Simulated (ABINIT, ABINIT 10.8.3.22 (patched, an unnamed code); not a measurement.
# BaLiF3 (Pm-3m): one start, several treatments of the self-energy

Aim: compare treatments of exchange, screening and correlation for the gap of BaLiF3 (Pm-3m).

Main program and level: ABINIT 10.8.3.22 (patched build); LDA and many-body steps on it, plane waves.

Most raw output is cut from this account.

### Step 1. The starting structure

The structure is cubic, space group Pm-3m (No. 221). Conventional cell: a = 3.989 Å, b = 3.989 Å, c = 3.989 Å, α = 90.00°, β = 90.00°, γ = 90.00°. Ba has 12 F at 2.82 Å nearest. Li has 6 F at 1.99 Å nearest. Nearest to F lie 2 Li at 1.99 Å and 4 Ba at 2.82 Å. Farther neighbours and most contacts between anions are not listed.

As a file:

```cif
data_structure
_symmetry_space_group_name_H-M 'P 1'
_symmetry_Int_Tables_number 1
_cell_length_a 3.9886
_cell_length_b 3.9886
_cell_length_c 3.9886
_cell_angle_alpha 90.000
_cell_angle_beta 90.000
_cell_angle_gamma 90.000
_cell_volume 63.45
loop_
_atom_site_label
_atom_site_type_symbol
_atom_site_fract_x
_atom_site_fract_y
_atom_site_fract_z
_atom_site_occupancy
Ba1 Ba 0.00000 0.00000 0.00000 1
Li2 Li 0.50000 0.50000 0.50000 1
F3 F 0.00000 0.50000 0.50000 1
F4 F 0.50000 0.50000 0.00000 1
F5 F 0.50000 0.00000 0.50000 1
```

The cell and positions are those that the Materials Project relaxed with its own functionals (PBE, PBE+U or r2SCAN), kept fixed. Spin-orbit coupling is left out unless a step names it.

### Step 2. Empty states on the mesh, 2×2×2 mesh, 132 bands

This step: ABINIT 10.8.3.22 (patched build); DFT, LDA, plane waves, norm-conserving pseudopotentials.

The sums over transitions need many empty states on a uniform mesh; this step solves for them.

Input file run.abi:

```
acell 3*1.0 Angstrom
rprim 
  3.988581640000 0.000000000000 0.000000000000
  0.000000000000 3.988581640000 0.000000000000
  0.000000000000 0.000000000000 3.988581640000
ntypat 3
znucl 56 3 9
natom 5
typat 1 2 3 3 3
xred 
  0.000000000000 0.000000000000 0.000000000000
  0.500000000000 0.500000000000 0.500000000000
  0.000000000000 0.500000000000 0.500000000000
  0.500000000000 0.500000000000 0.000000000000
  0.500000000000 0.000000000000 0.500000000000
pp_dirpath "pseudos"
pseudos "Ba.upf, Li.upf, F.upf"
ecut 36
ngkpt 2 2 2
nshiftk 1
shiftk 0 0 0
kptopt 1
chksymbreak 0
iscf -2
irdden 1
istwfk *1
nband 132
nbdbuf 12
tolwfr 1e-09
nstep 60
prtvol 0
indata_prefix "in"
outdata_prefix "out"
tmpdata_prefix "tmp"
```

Command:

```
$ abinit run.abi > log
```

It took 2 min on 1 MPI rank of Arm Neoverse V1, shared host; peak memory 0.11 GiB.

Numbers from this step:

| Quantity | Value |
| --- | --- |
| gap | 6.550 eV |
| k of the valence top | 0, 0, 0 |
| k of the conduction bottom | 0, 0, 0 |
| least direct gap | 6.550 eV |
| k points computed | 4 |
| lowest point of the top converged band, above the valence top | 73.5954 eV |

On this mesh the gap is 6.550 eV.

The density comes from a self-consistent run that is not shown.

### Step 3. Screening, 2×2×2 mesh, 59 bands, screening to 114.3 eV

The RPA dielectric matrix is built and inverted for each q.

This step: RPA screening on LDA, plane waves, norm-conserving pseudopotentials.

run.abi, as its differences from that of step 2:

```diff
@@ -23,10 +23,11 @@
 chksymbreak 0
-iscf -2
-irdden 1
 istwfk *1
-nband 132
-nbdbuf 12
-tolwfr 1e-09
-nstep 60
-prtvol 0
+occopt 1
+irdwfk 1
+optdriver 3
+nband 59
+ecuteps 4.2
+inclvkb 2
+awtr 1
+symchi 1
 indata_prefix "in"
```

Command:

```
$ abinit run.abi > log
```

Elapsed: 23 s, on 1 MPI rank; peak memory 0.19 GiB.

This step gave:

| Item | Value |
| --- | --- |
| ε∞ with local fields, on this mesh, along the program's q direction | 2.675 |
| the same without local fields | 2.889 |
| plasma frequency | 27.18 eV |
| plane waves in the screening matrix | 179 |

Local fields lower ε∞ by 7 %. On a Γ-centred mesh this coarse the value itself is usually too large, while a short band sum pulls it down.

### Step 4. G0W0, Godby-Needs plasmon pole

The self-energy is evaluated for the states that the input lists, and the levels follow from it, in one-shot runs by the linearised quasiparticle equation.

This step: G0W0 on LDA, plane waves, norm-conserving pseudopotentials.

run.abi, as its differences from that of step 3:

```diff
@@ -26,8 +26,15 @@
 irdwfk 1
-optdriver 3
+optdriver 4
 nband 59
+gwcalctyp 0
+ecutsigx 36
+symsigma 1
+nkptgw 1
+kptgw 
+  0.0000000000 0.0000000000 0.0000000000
+bdgw 
+  15 19
 ecuteps 4.2
-inclvkb 2
-awtr 1
-symchi 1
+irdscr 1
+ppmodel 1
 indata_prefix "in"
```

Command:

```
$ abinit run.abi > log
```

It took 6.6 s on 1 MPI rank; peak memory 0.22 GiB.

Numbers from this step:

- G0W0 gap on the points computed: 9.998 eV
- starting gap on the mesh: 6.550 eV
- k of the valence top: 0, 0, 0
- k of the conduction bottom: 0, 0, 0
- Z at the valence top: 0.805
- Z at the conduction bottom: 0.879
- least direct G0W0 gap on the computed points: 9.998 eV

The gap on the mesh goes from 6.55 eV to 10.00 eV, a correction of +3.45 eV.

### Step 5. G0W0, Hybertsen-Louie plasmon pole

run.abi, as its differences from that of step 4:

```diff
@@ -38,3 +38,3 @@
 irdscr 1
-ppmodel 1
+ppmodel 2
 indata_prefix "in"
```

Command:

```
$ abinit run.abi > log
```

The job ended after 6.2 s (1 MPI rank; peak memory 0.23 GiB).

Numbers from this step:

```
G0W0 gap on the points computed              : 10.57 eV
starting gap on the mesh                     : 6.550 eV
k of the valence top                         : 0, 0, 0
k of the conduction bottom                   : 0, 0, 0
Z at the valence top                         : 0.878
Z at the conduction bottom                   : 0.911
least direct G0W0 gap on the computed points : 10.57 eV
```

Against G0W0 in ABINIT (2×2×2 mesh, 59 bands, screening to 114.3 eV, Godby-Needs plasmon pole), the gap moves by +0.576 eV.

### Step 6. G0W0, von der Linden-Horsch plasmon pole

run.abi, as its differences from that of step 5:

```diff
@@ -38,3 +38,3 @@
 irdscr 1
-ppmodel 2
+ppmodel 3
 indata_prefix "in"
```

Command:

```
$ abinit run.abi > log
```

Run time: 4.9 s. Hardware: 1 MPI rank; peak memory 0.23 GiB.

This step gave:

| Item | Value |
| --- | --- |
| G0W0 gap on the points computed | 10.08 eV |
| starting gap on the mesh | 6.550 eV |
| k of the valence top | 0, 0, 0 |
| k of the conduction bottom | 0, 0, 0 |
| least direct G0W0 gap on the computed points | 10.08 eV |

Against G0W0 in ABINIT (2×2×2 mesh, 59 bands, screening to 114.3 eV, Godby-Needs plasmon pole), the gap moves by +0.084 eV.

### Step 7. One-shot COHSEX

This step: one-shot COHSEX on LDA, plane waves, norm-conserving pseudopotentials.

run.abi, as its differences from that of step 6:

```diff
@@ -28,3 +28,3 @@
 nband 59
-gwcalctyp 0
+gwcalctyp 7
 ecutsigx 36
@@ -38,3 +38,2 @@
 irdscr 1
-ppmodel 3
 indata_prefix "in"
```

Command:

```
$ abinit run.abi > log
```

It took 4.2 s on 1 MPI rank; peak memory 0.22 GiB.

Numbers from this step:

- quasiparticle gap on the points computed: 10.96 eV
- starting gap on the mesh: 6.550 eV
- k of the valence top: 0, 0, 0
- k of the conduction bottom: 0, 0, 0
- least direct quasiparticle gap on the computed points: 10.96 eV

Against G0W0 in ABINIT (2×2×2 mesh, 59 bands, screening to 114.3 eV, Godby-Needs plasmon pole), the gap moves by +0.962 eV.

### Step 8. One-shot Hartree-Fock

This step: one-shot Hartree-Fock on LDA, plane waves, norm-conserving pseudopotentials.

run.abi, as its differences from that of step 7:

```diff
@@ -27,4 +27,4 @@
 optdriver 4
-nband 59
-gwcalctyp 7
+nband 21
+gwcalctyp 5
 ecutsigx 36
@@ -36,4 +36,4 @@
   15 19
-ecuteps 4.2
-irdscr 1
+ixc_sigma 40
+fftgw 31
 indata_prefix "in"
```

Command:

```
$ abinit run.abi > log
```

Elapsed: 4.1 s, on 1 MPI rank; peak memory 0.21 GiB.

This step gave:

```
quasiparticle gap on the points computed              : 19.13 eV
starting gap on the mesh                              : 6.550 eV
k of the valence top                                  : 0, 0, 0
k of the conduction bottom                            : 0, 0, 0
least direct quasiparticle gap on the computed points : 19.13 eV
```

Against G0W0 in ABINIT (2×2×2 mesh, 59 bands, screening to 114.3 eV, Godby-Needs plasmon pole), the gap moves by +9.132 eV.

### Step 9. Screening, 2×2×2 mesh, 59 bands, screening to 114.3 eV

This step: RPA screening on LDA, plane waves, norm-conserving pseudopotentials.

run.abi, as its differences from that of step 8:

```diff
@@ -26,14 +26,14 @@
 irdwfk 1
-optdriver 4
-nband 21
-gwcalctyp 5
-ecutsigx 36
-symsigma 1
-nkptgw 1
-kptgw 
-  0.0000000000 0.0000000000 0.0000000000
-bdgw 
-  15 19
-ixc_sigma 40
-fftgw 31
+optdriver 3
+nband 59
+ecuteps 4.2
+inclvkb 2
+awtr 1
+symchi 1
+gwcalctyp 2
+nfreqre 16
+freqremax 40 eV
+nfreqim 8
+spmeth 1
+nomegasf 120
 indata_prefix "in"
```

Command:

```
$ abinit run.abi > log
```

Elapsed: 22 s, on 1 MPI rank; peak memory 0.25 GiB.

This step gave:

| Property | Result |
| --- | --- |
| ε∞ with local fields, on this mesh, along the program's q direction | 2.677 |
| the same without local fields | 2.891 |
| plasma frequency | 27.18 eV |
| plane waves in the screening matrix | 179 |

### Step 10. G0W0, contour deformation

This step: G0W0 on LDA, plane waves, norm-conserving pseudopotentials.

run.abi, as its differences from that of step 9:

```diff
@@ -26,14 +26,14 @@
 irdwfk 1
-optdriver 3
+optdriver 4
 nband 59
+gwcalctyp 2
+ecutsigx 36
+symsigma 1
+nkptgw 1
+kptgw 
+  0.0000000000 0.0000000000 0.0000000000
+bdgw 
+  15 19
 ecuteps 4.2
-inclvkb 2
-awtr 1
-symchi 1
-gwcalctyp 2
-nfreqre 16
-freqremax 40 eV
-nfreqim 8
-spmeth 1
-nomegasf 120
+irdscr 1
 indata_prefix "in"
```

Command:

```
$ abinit run.abi > log
```

The job ended after 7.1 s (1 MPI rank; peak memory 0.26 GiB).

Numbers from this step:

```yaml
g0w0_gap_on_the_points_computed: 9.962 eV
starting_gap_on_the_mesh: 6.550 eV
k_of_the_valence_top: 0, 0, 0
k_of_the_conduction_bottom: 0, 0, 0
least_direct_g0w0_gap_on_the_computed_points: 9.962 eV
```

Against G0W0 in ABINIT (2×2×2 mesh, 59 bands, screening to 114.3 eV, Godby-Needs plasmon pole), the gap moves by −0.036 eV.

### Step 11. The runs together

Times are wall times on 1 MPI rank of Arm Neoverse V1, shared host, good to a factor of about two. A run's time includes the screening step that it read.

| run | mesh | bands | screening cutoff (eV) | DFT gap (eV) | gap on the mesh (eV) | direct (eV) | ε∞ used | time |
| --- | --- | --- | --- | --- | --- | --- | --- | --- |
| G0W0, Godby-Needs plasmon pole | 2×2×2 | 59 | 114.3 | 6.550 | 9.998 | 9.998 | 2.67 | 29 s |
| G0W0, Hybertsen-Louie plasmon pole | 2×2×2 | 59 | 114.3 | 6.550 | 10.574 | 10.574 | 2.67 | 29 s |
| G0W0, von der Linden-Horsch plasmon pole | 2×2×2 | 59 | 114.3 | 6.550 | 10.082 | 10.082 | 2.67 | 27 s |
| one-shot COHSEX | 2×2×2 | 59 | 114.3 | 6.550 | 10.960 | 10.960 | 2.67 | 27 s |
| one-shot Hartree-Fock | 2×2×2 | - | - | 6.550 | 19.130 | 19.130 | - | 4.1 s |
| G0W0, contour deformation | 2×2×2 | 59 | 114.3 | 6.550 | 9.962 | 9.962 | 2.68 | 29 s |

### Step 12. Results

```json
{"G0W0, Godby-Needs plasmon pole": "9.998 eV", "G0W0, Hybertsen-Louie plasmon pole": "10.574 eV", "G0W0, von der Linden-Horsch plasmon pole": "10.082 eV", "one-shot COHSEX": "10.960 eV", "one-shot Hartree-Fock": "19.130 eV", "G0W0, contour deformation": "9.962 eV", "known limits": "not at the basis limit; no spin-orbit coupling; coarse k mesh"}
```

What this shows: G0W0, Hybertsen-Louie plasmon pole: +0.576 eV against G0W0, Godby-Needs plasmon pole. G0W0, von der Linden-Horsch plasmon pole: +0.084 eV against G0W0, Godby-Needs plasmon pole. One-shot COHSEX: +0.962 eV against G0W0, Godby-Needs plasmon pole. One-shot Hartree-Fock: +9.132 eV against G0W0, Godby-Needs plasmon pole. G0W0, contour deformation: −0.036 eV against G0W0, Godby-Needs plasmon pole. Bare exchange alone opens the gap to 19.13 eV; against G0W0, correlation takes back 9.13 eV. Static COHSEX lies above G0W0: it lacks the factor Z and overstates the Coulomb hole of the filled states. Bands and cutoff are finite, so the gap is not at the basis limit. The miss can reach some tenths of an eV and take either sign; the mesh is an error of its own. In the G0W0 runs levels were corrected at 1 k point alone, so a gap called «on the mesh» is the least over those, and an edge elsewhere would be missed. The 2×2×2 mesh is coarse for this cell, which bears on the long-range parts of exchange and screening. This is the ideal cubic cell; many perovskites, halides above all, are cubic only on average, and local tilts or off-centring can widen the gap. The many-body steps are scalar-relativistic: spin-orbit coupling is not in them.

[Paths, hosts, dates, memory and timing lines, banners, echoed tables and standing remarks are left out of the program output.]

[Logs are printed without paths, hosts, clocks, repeated set-up lines and the standing remarks that a program may print on its own settings, such as how far it seeks lower states.]

[Runs of the session that timed out or met a known fault of the program may be left out.]

[Hosts, paths, dates, database ids (printed as entryN), source tags and the programs' standing remarks are cut or masked in the printed files.]

[G0W0 gaps are taken among the corrected bands and points alone; a level outside them can change the order at an edge.]

[Where the unnamed code stands beside ABINIT at settings called matched, ABINIT's density can come from a denser mesh and the files from another edition; pairs whose starting gaps differed by over 0.03 eV were left out, so agreement reads better than it is.]
